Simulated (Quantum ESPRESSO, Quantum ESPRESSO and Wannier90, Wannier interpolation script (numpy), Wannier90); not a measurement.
**Strain and the Hall conductivities of AlRu**

How sensitive is the Hall response of AlRu to the lattice?

Calculated with Quantum ESPRESSO and Wannier90; PBE, plane waves, spinors with spin–orbit coupling; Wannier interpolation.

## Step 1: Starting point

Symmetry: Pm-3m, No. 221, cubic system. Conventional cell: a = 2.992 Å, b = 2.992 Å, c = 2.992 Å, α = 90.00°, β = 90.00°, γ = 90.00°. Nearest to Al lie 8 Ru at 2.59 Å. Nearest to Ru lie 8 Al at 2.59 Å. Farther neighbours are not listed.

Coordinates:

```cif
data_structure
_symmetry_space_group_name_H-M 'Pm-3m'
_symmetry_Int_Tables_number 221
_cell_length_a 2.9916
_cell_length_b 2.9916
_cell_length_c 2.9916
_cell_angle_alpha 90.000
_cell_angle_beta 90.000
_cell_angle_gamma 90.000
_cell_volume 26.77
loop_
_atom_site_label
_atom_site_type_symbol
_atom_site_symmetry_multiplicity
_atom_site_Wyckoff_symbol
_atom_site_fract_x
_atom_site_fract_y
_atom_site_fract_z
_atom_site_occupancy
Al1 Al 1 a 0.00000 0.00000 0.00000 1
Ru1 Ru 1 b 0.50000 0.50000 0.50000 1
```

The cell is taken from the Crystallography Open Database. 

## Step 2: Self-consistent run, Quantum ESPRESSO

A spin Hall current needs spin–orbit coupling here, so the states are spinors from the start. The run fixes the density and the energy scale for the windows of the Wannier step.

File scf.in:

```
&control
  calculation = 'scf', prefix = 'w', outdir = './tmp', pseudo_dir = './pseudo'
/
&system
  ibrav = 0, nat = 2, ntyp = 2
  ecutwfc = 71
  occupations = 'smearing', smearing = 'fd', degauss = 0.003675
  nbnd = 37
  noncolin = .true., lspinorb = .true.
/
&electrons
  conv_thr = 1e-09, mixing_beta = 0.4, mixing_mode = 'plain', electron_maxstep = 100
/
CELL_PARAMETERS angstrom
 2.99160000 0.00000000 0.00000000
 0.00000000 2.99160000 0.00000000
 0.00000000 0.00000000 2.99160000
ATOMIC_SPECIES
 Al 1.0 Al.upf
 Ru 1.0 Ru.upf
ATOMIC_POSITIONS crystal
 Al 0.00000000 0.00000000 0.00000000
 Ru 0.50000000 0.50000000 0.50000000
K_POINTS automatic
 7 7 7 0 0 0
```

Command:

```console
> OMP_NUM_THREADS=1 mpirun -n 8 pw.x -nk 8 -in scf.in > scf.out
```

The program printed:

```text
[excerpt: banner, timings and solver notes left out]
Program PWSCF v.7.5 starts
     bravais-lattice index     =            0
     lattice parameter (alat)  =       5.6533  a.u.
     unit-cell volume          =     180.6788 (a.u.)^3
     number of atoms/cell      =            2
     number of atomic types    =            2
     number of electrons       =        19.00
     number of Kohn-Sham states=           37
[...]
Called by electrons:
     Called by c_bands:
     Called by *egterg:
     Called by h_psi:
                                        0.00s GPU  (     118 calls)
     General routines
     Parallel routines
=------------------------------------------------------------------------------=
   JOB DONE.
=------------------------------------------------------------------------------=
=------------------------------------------------------------------------------=
   JOB DONE.
=------------------------------------------------------------------------------=
[key lines of the parts left out:]
!    total energy              =    -206.88325161 Ry
the Fermi energy is    16.2278 ev
convergence has been achieved in   8 iterations
```

Wall time 4.5 s (8 MPI ranks of Intel Xeon at 2.60GHz (Ice Lake), shared host); 34 s of CPU time.

Numbers from this step:

```yaml
fermi_energy: 16.23 eV
```

The run, held to time reversal, converged; its Fermi energy lies at 16.23 eV on this program's zero.

## Step 3: States on the Wannier mesh

This interface needs every point of a uniform mesh, without symmetry, and many empty states for the outer window.

File nscf.in:

```
&control
  calculation = 'nscf', prefix = 'w', outdir = './tmp', pseudo_dir = './pseudo', verbosity = 'low'
/
&system
  ibrav = 0, nat = 2, ntyp = 2
  ecutwfc = 71
  occupations = 'smearing', smearing = 'fd', degauss = 0.003675
  nbnd = 62
  noncolin = .true., lspinorb = .true.
  nosym = .true., noinv = .true.
/
&electrons
  conv_thr = 1e-09, mixing_beta = 0.4, mixing_mode = 'plain', electron_maxstep = 100, diago_full_acc = .true.
/
CELL_PARAMETERS angstrom
 2.99160000 0.00000000 0.00000000
 0.00000000 2.99160000 0.00000000
 0.00000000 0.00000000 2.99160000
ATOMIC_SPECIES
 Al 1.0 Al.upf
 Ru 1.0 Ru.upf
ATOMIC_POSITIONS crystal
 Al 0.00000000 0.00000000 0.00000000
 Ru 0.50000000 0.50000000 0.50000000
K_POINTS crystal
125
 0.0000000000 0.0000000000 0.0000000000 0.00800000
 0.0000000000 0.0000000000 0.2000000000 0.00800000
 0.0000000000 0.0000000000 0.4000000000 0.00800000
 ... (the rest of the uniform mesh)
```

Command:

```console
> OMP_NUM_THREADS=1 mpirun -n 8 pw.x -nk 8 -in nscf.in > nscf.out
```

The program printed:

```text
[excerpt: banner, timings and solver notes left out]
[banner, memory and clock lines left out]
     bravais-lattice index     =            0
     lattice parameter (alat)  =       5.6533  a.u.
     unit-cell volume          =     180.6788 (a.u.)^3
     number of atoms/cell      =            2
     number of atomic types    =            2
     number of electrons       =        19.00
     number of Kohn-Sham states=           62
     kinetic-energy cutoff     =      71.0000  Ry
     charge density cutoff     =     284.0000  Ry
[...]
Dense  grid:    14531 G-vectors     FFT dimensions: (  32,  32,  32)
     The potential is recalculated from file :
     ./tmp/w.save/charge-density
     Starting wfcs are   28 randomized atomic wfcs +   34 random wfcs
     Band Structure Calculation
     End of band structure calculation
     Number of k-points >= 100: set verbosity='high' to print the bands.
     the Fermi energy is    16.3419 ev
     (compare with:    16.2278 eV, computed in scf)
     XML data file, pseudopotentials, collected wavefunctions
                                        0.00s GPU  (     636 calls)
                                        0.00s GPU  (     636 calls)
```

The job ended after 30 s (8 MPI ranks; 4 min of CPU time).

## Step 4: The interface to Wannier90

Overlaps between neighbouring points give spreads and the position operator; the spin matrices serve the spin current.

File pw2wan.in:

```
&inputpp
  outdir = './tmp', prefix = 'w', seedname = 'w'
  write_mmn = .true., write_amn = .true., write_spn = .true., spn_formatted = .true.
/
```

Command:

```console
> OMP_NUM_THREADS=1 mpirun -n 8 pw2wannier90.x -in pw2wan.in > pw2wannier90.out
```

The program printed:

```text
[excerpt: banner, timings and solver notes left out]
[banner, memory and clock lines left out]
     Reading nscf_save data
     ./tmp/w.save/
     IMPORTANT: XC functional enforced from input :
     Exchange-correlation= PBE
                           (   1   4   3   4   0   0   0)
     Any further DFT definition will be discarded
     Please, verify this is what you really want
     Reading collected, re-writing distributed wavefunctions
      Spin CASE ( non-collinear )
  Wannier mode is: standalone
  -----------------
  *** Reading nnkp
  -----------------
[...]
0.000000    0.000000    0.000000  1  1  1    1.000000
[... cut ...]
  *** Compute  A projections
  Number of local k points =      125
  AMN calculated
  ---------------
  *** Compute  M
  ---------------
  Number of local k points =      125
  MMN calculated
  ------------------
  *** Compute  Spin
  ------------------
  Number of local k points =      125
  SPIN calculated
  *** Orbital terms are not computed
  *** SHC terms are not computed
  ----------------
  *** Write bands
  ----------------
  *** Plot info is not printed
  *** Parity info is not printed
  ------------
  *** Stop pp
  ------------
     Internal routines:
     Internal routines:
```

Wall time 12 s (8 MPI ranks).

## Step 5: Wannier90

Wannier90 first disentangles the subspace, then fixes the gauge.

File w.win:

```
num_wann = 26
num_bands = 54
exclude_bands = 1-8
dis_win_max = 52.15
dis_froz_max = 19.23
dis_num_iter = 200
dis_conv_tol = 1e-7
dis_mix_ratio = 0.8
num_iter = 200
conv_tol = 1e-6
conv_window = 4
num_print_cycles = 50
guiding_centres = true
spinors = true
spn_formatted = true
write_u_matrices = true
begin projections
f=0.000000,0.000000,0.000000:s;p
f=0.500000,0.500000,0.500000:s;p;d
end projections
begin unit_cell_cart
ang
 2.99160000 0.00000000 0.00000000
 0.00000000 2.99160000 0.00000000
 0.00000000 0.00000000 2.99160000
end unit_cell_cart
begin atoms_frac
Al 0.00000000 0.00000000 0.00000000
Ru 0.50000000 0.50000000 0.50000000
end atoms_frac
mp_grid = 5 5 5
begin kpoints
 0.0000000000 0.0000000000 0.0000000000
 0.0000000000 0.0000000000 0.2000000000
 0.0000000000 0.0000000000 0.4000000000
 ... (the rest of the uniform mesh)
end kpoints
```

Command:

```console
> OMP_NUM_THREADS=1 mpirun -n 8 wannier90.x w > wannier90.out
```

The program printed:

```text
[excerpt: banners, tables of k-points and intermediate centres left out]
                                    SYSTEM
                                    ------
                              Lattice Vectors (Ang)
                    a_1     2.991600   0.000000   0.000000
                    a_2     0.000000   2.991600   0.000000
                    a_3     0.000000   0.000000   2.991600
                   Unit Cell Volume:      26.77383  (Ang^3)
                        Reciprocal-Space Vectors (Ang^-1)
                    b_1     2.100276   0.000000   0.000000
[...]
 All done: wannier90 exiting
```

Read from the output:

- gauge-invariant spread: 23.06 Å²
- diagonal spread: 0.01039 Å²
- off-diagonal spread: 6.714 Å²
- total spread: 29.78 Å²

Interpolated by postw90 (geninterp) along a path through the zone, the model misses the run's bands near the Fermi energy by 10 meV r.m.s. (48 meV at most).

## Step 6: Sums over the zone

The spin Berry curvature peaks sharply where spin–orbit coupling splits states near the Fermi energy, so the sum is repeated on finer meshes, and a temperature smooths the occupation step.

A script takes Wannier90's subspace and gauge as they are, with no iterations of its own, and reads the exact spin matrices. Pairs of states closer than 0.02 eV are damped in the spin and orbital sums (the key broadening serves the optics alone). Meshes are rounded to multiples of the Wannier mesh, and the results are averaged over the point group, which imposes its zeros and equalities. The key l_leaves_out drops the listed p shells from the orbital operator. 

File berry.in:

```
seed = w
model = wannier90
reduce_mesh = true
fermi_energy = 16.22778
temperature = 300
threads = 8
electrons = 11
meshes = 35 35 35  70 70 70  105 105 105
outer_window = 6.33 52.15
frozen_window = 6.33 19.23
l_leaves_out = 4  # p shells of the metals
broadening = 0.05
```

Command:

```console
> python berry.py berry.in
```

The program printed:

```text
Wannier interpolation of Berry-phase quantities

 bands 54, functions 26, k-points 125 (5 5 5), neighbours 6
 states in the outer window: 48 to 52; frozen: 12 to 14
 subspace: Omega_I = 23.0568 A^2 [...]; least singular value of the projections 1.75e-01; [...]; share on the trial orbitals 0.9767
 total spread 29.7809 A^2
   n      centre (A)                     spread (A^2)
   1   -0.0017    0.4032   -0.3673     1.2007
   2   -0.1577    0.2360   -0.4680     1.1963
   3    0.2552   -0.4370   -0.2034     1.1995
   4   -0.2104    0.2657    0.4307     1.1958
   5   -0.5145   -0.1321    0.1188     1.2034
   6    0.5448    0.0103    0.0297     1.2023
[...]
sums are averaged over 96 operations of the point group (48 with time reversal)
 Fermi level of the model for 11 electrons at 300 K: 16.2085 eV (-19 meV from the typed one)
 model ready after 4 s

 anomalous Hall conductivity at the Fermi level (S/cm)
   mesh            T = 0: yz          zx          xy    |  T: yz          zx          xy       seconds   points summed
   35   35   35          0.0         0.0         0.0  |         0.0         0.0         0.0       8.0     42875
   70   70   70          0.0         0.0         0.0  |         0.0         0.0         0.0       3.2     15000
  105  105  105          0.0         0.0         0.0  |         0.0         0.0         0.0       6.6     35750
 mesh 35 35 35: spin Hall z:xy x:yz y:zx     108.2     108.2     108.2; orbital     988.1     988.1     988.1; Nernst   0.000   0.000   0.000
 mesh 70 70 70: spin Hall z:xy x:yz y:zx     108.1     108.1     108.1; orbital     977.9     977.9     977.9; Nernst   0.000   0.000   0.000
 mesh 105 105 105: spin Hall z:xy x:yz y:zx     106.6     106.6     106.6; orbital     978.5     978.5     978.5; Nernst   0.000   0.000   0.000
 largest part removed by the averaging on the shifted mesh 35 35 35 (noise of model and mesh): ahc 4, shc 11, ohc 42

 at the Fermi level, T = 300 K: states below 11.000, density of states 1.619 /eV a cell
[...]
plasma energies xx yy zz (eV):    7.648    7.648    7.648
[...]
spin Hall conductivity ((hbar/e) S/cm); rows current, columns field
   x         0.0        0.0        0.0
             0.0        0.0      106.6
             0.0     -106.6        0.0
   y         0.0        0.0     -106.6
             0.0        0.0        0.0
           106.6        0.0        0.0
   z         0.0      106.6        0.0
          -106.6        0.0        0.0
             0.0        0.0        0.0
 orbital (atom-centred) Hall conductivity ((hbar/e) S/cm); rows current, columns field
   x         0.0        0.0        0.0
             0.0        0.0      978.5
             0.0     -978.5        0.0
   y         0.0        0.0     -978.5
             0.0        0.0        0.0
           978.5        0.0        0.0
   z         0.0      978.5        0.0
          -978.5        0.0        0.0
             0.0        0.0        0.0
[...]
done after 22 s
```

Run time: 22 s. Hardware: 8 threads; peak memory 0.4 GiB; 2.5 min of CPU time.

The model follows the run's bands within 1.5 eV of the Fermi energy to 10 meV r.m.s. and 48 meV at worst, inside the 50 and 400 meV that were set as limits.

On the meshes from coarse to fine the spin Hall component z:xy at 300 K reads 108, 108 and 107 (hbar/e) S/cm. The last step changes it by about 1 %, so at the Fermi energy the sum has settled for this model.

T = 300 K, mesh [105, 105, 105]. Table of spin Hall conductivity, z:xy = x:yz = y:zx by shift of the Fermi energy, zero at the neutral filling:

```csv
shift of the Fermi energy (eV),"spin Hall conductivity, z:xy = x:yz = y:zx ((hbar/e) S/cm)"
-1.50,-869
-1.40,-991
-1.30,-1048
-1.20,-855
-1.10,-598
-1.00,-365
-0.90,-234
-0.80,-183
-0.65,-172
-0.55,-61.3
-0.45,96.1
-0.35,142
-0.25,145
-0.15,135
-0.05,116
0.00,107
0.05,102
0.15,86.1
0.25,48.4
0.35,29.7
0.45,19.7
0.55,12.6
0.65,5.7
0.80,-1.1
0.90,-3.7
1.00,-4.2
1.10,-2.7
1.20,1.3
1.30,10
1.40,26
1.50,57.5
```

## Step 7: SCF on spinors, Quantum ESPRESSO

The cell is changed (volume strain -0.060, counted from the unstrained cell), and the chain is run anew.

The cell differs from the one that the last finished run ended in (a 2.992 → 2.931 Å, b 2.992 → 2.931 Å, c 2.992 → 2.931 Å).

Edit scf.in of step 2 so:

```diff
@@ -14,5 +14,5 @@
 CELL_PARAMETERS angstrom
- 2.99160000 0.00000000 0.00000000
- 0.00000000 2.99160000 0.00000000
- 0.00000000 0.00000000 2.99160000
+ 2.93052980 0.00000000 0.00000000
+ 0.00000000 2.93052980 0.00000000
+ 0.00000000 0.00000000 2.93052980
 ATOMIC_SPECIES
```

Command:

```console
> OMP_NUM_THREADS=1 mpirun -n 8 pw.x -nk 8 -in scf.in > scf.out
```

The program printed:

```text
[excerpt: banner, timings and solver notes left out]
[banner, memory and clock lines left out]
     bravais-lattice index     =            0
     lattice parameter (alat)  =       5.5379  a.u.
     unit-cell volume          =     169.8381 (a.u.)^3
     number of atoms/cell      =            2
     number of atomic types    =            2
     number of electrons       =        19.00
     number of Kohn-Sham states=           37
[...]
The total energy is F=E-TS. E is the sum of the following terms:
     one-electron contribution =     -64.61839712 Ry
     hartree contribution      =      44.04330873 Ry
     xc contribution           =     -36.62749311 Ry
     ewald contribution        =    -149.67223613 Ry
     convergence has been achieved in   8 iterations
     XML data file, charge density, pseudopotentials, collected wavefunctions
                                        0.00s GPU  (     110 calls)
                                        0.00s GPU  (     110 calls)
[key lines of the parts left out:]
!    total energy              =    -206.87594465 Ry
the Fermi energy is    17.4742 ev
```

Wall time 4.6 s (8 MPI ranks).

Read from the output:

| Property | Result |
| --- | --- |
| Fermi energy | 17.47 eV |

The run, held to time reversal, converged; its Fermi energy lies at 17.47 eV on this program's zero.

## Step 8: Subspace and localisation

Wannier90 is run for this member, with up to 200 localisation steps.

Edit w.win of step 5 so:

```diff
@@ -3,4 +3,4 @@
 exclude_bands = 1-8
-dis_win_max = 52.15
-dis_froz_max = 19.23
+dis_win_max = 54.94
+dis_froz_max = 20.47
 dis_num_iter = 200
@@ -22,5 +22,5 @@
 ang
- 2.99160000 0.00000000 0.00000000
- 0.00000000 2.99160000 0.00000000
- 0.00000000 0.00000000 2.99160000
+ 2.93052980 0.00000000 0.00000000
+ 0.00000000 2.93052980 0.00000000
+ 0.00000000 0.00000000 2.93052980
 end unit_cell_cart
```

Command:

```console
> OMP_NUM_THREADS=1 mpirun -n 8 wannier90.x w > wannier90.out
```

The program printed:

```text
[excerpt: banners, tables of k-points and intermediate centres left out]
                                    SYSTEM
                                    ------
                              Lattice Vectors (Ang)
                    a_1     2.930530   0.000000   0.000000
                    a_2     0.000000   2.930530   0.000000
                    a_3     0.000000   0.000000   2.930530
                   Unit Cell Volume:      25.16740  (Ang^3)
                        Reciprocal-Space Vectors (Ang^-1)
                    b_1     2.144044   0.000000   0.000000
[...]
 All done: wannier90 exiting
```

This step gave:

```yaml
gauge_invariant_spread: 22.66 Å²
diagonal_spread: 0.008580 Å²
off_diagonal_spread: 6.542 Å²
total_spread: 29.21 Å²
```

Interpolated by postw90 (geninterp) along a path through the zone, the model misses the run's bands near the Fermi energy by 12 meV r.m.s. (49 meV at most).

(Continued in part 2 of 2.)

[Logs and program files are shortened in this print: banners, set-up blocks, solver, clock and traceback lines can be left out without a mark of their own.]

[Logs are printed without paths, hosts, clocks, repeated set-up lines and the standing remarks that a program may print on its own settings, such as how far it seeks lower states.]

[Hosts, paths, dates, database ids (printed as entryN), source tags and the programs' standing remarks are cut or masked in the printed files.]

[Where a cell is said to come from a database of computed structures, the database is the Materials Project.]

[Lattice constants of own cells that a recipe calls measured were typed without a cited source.]
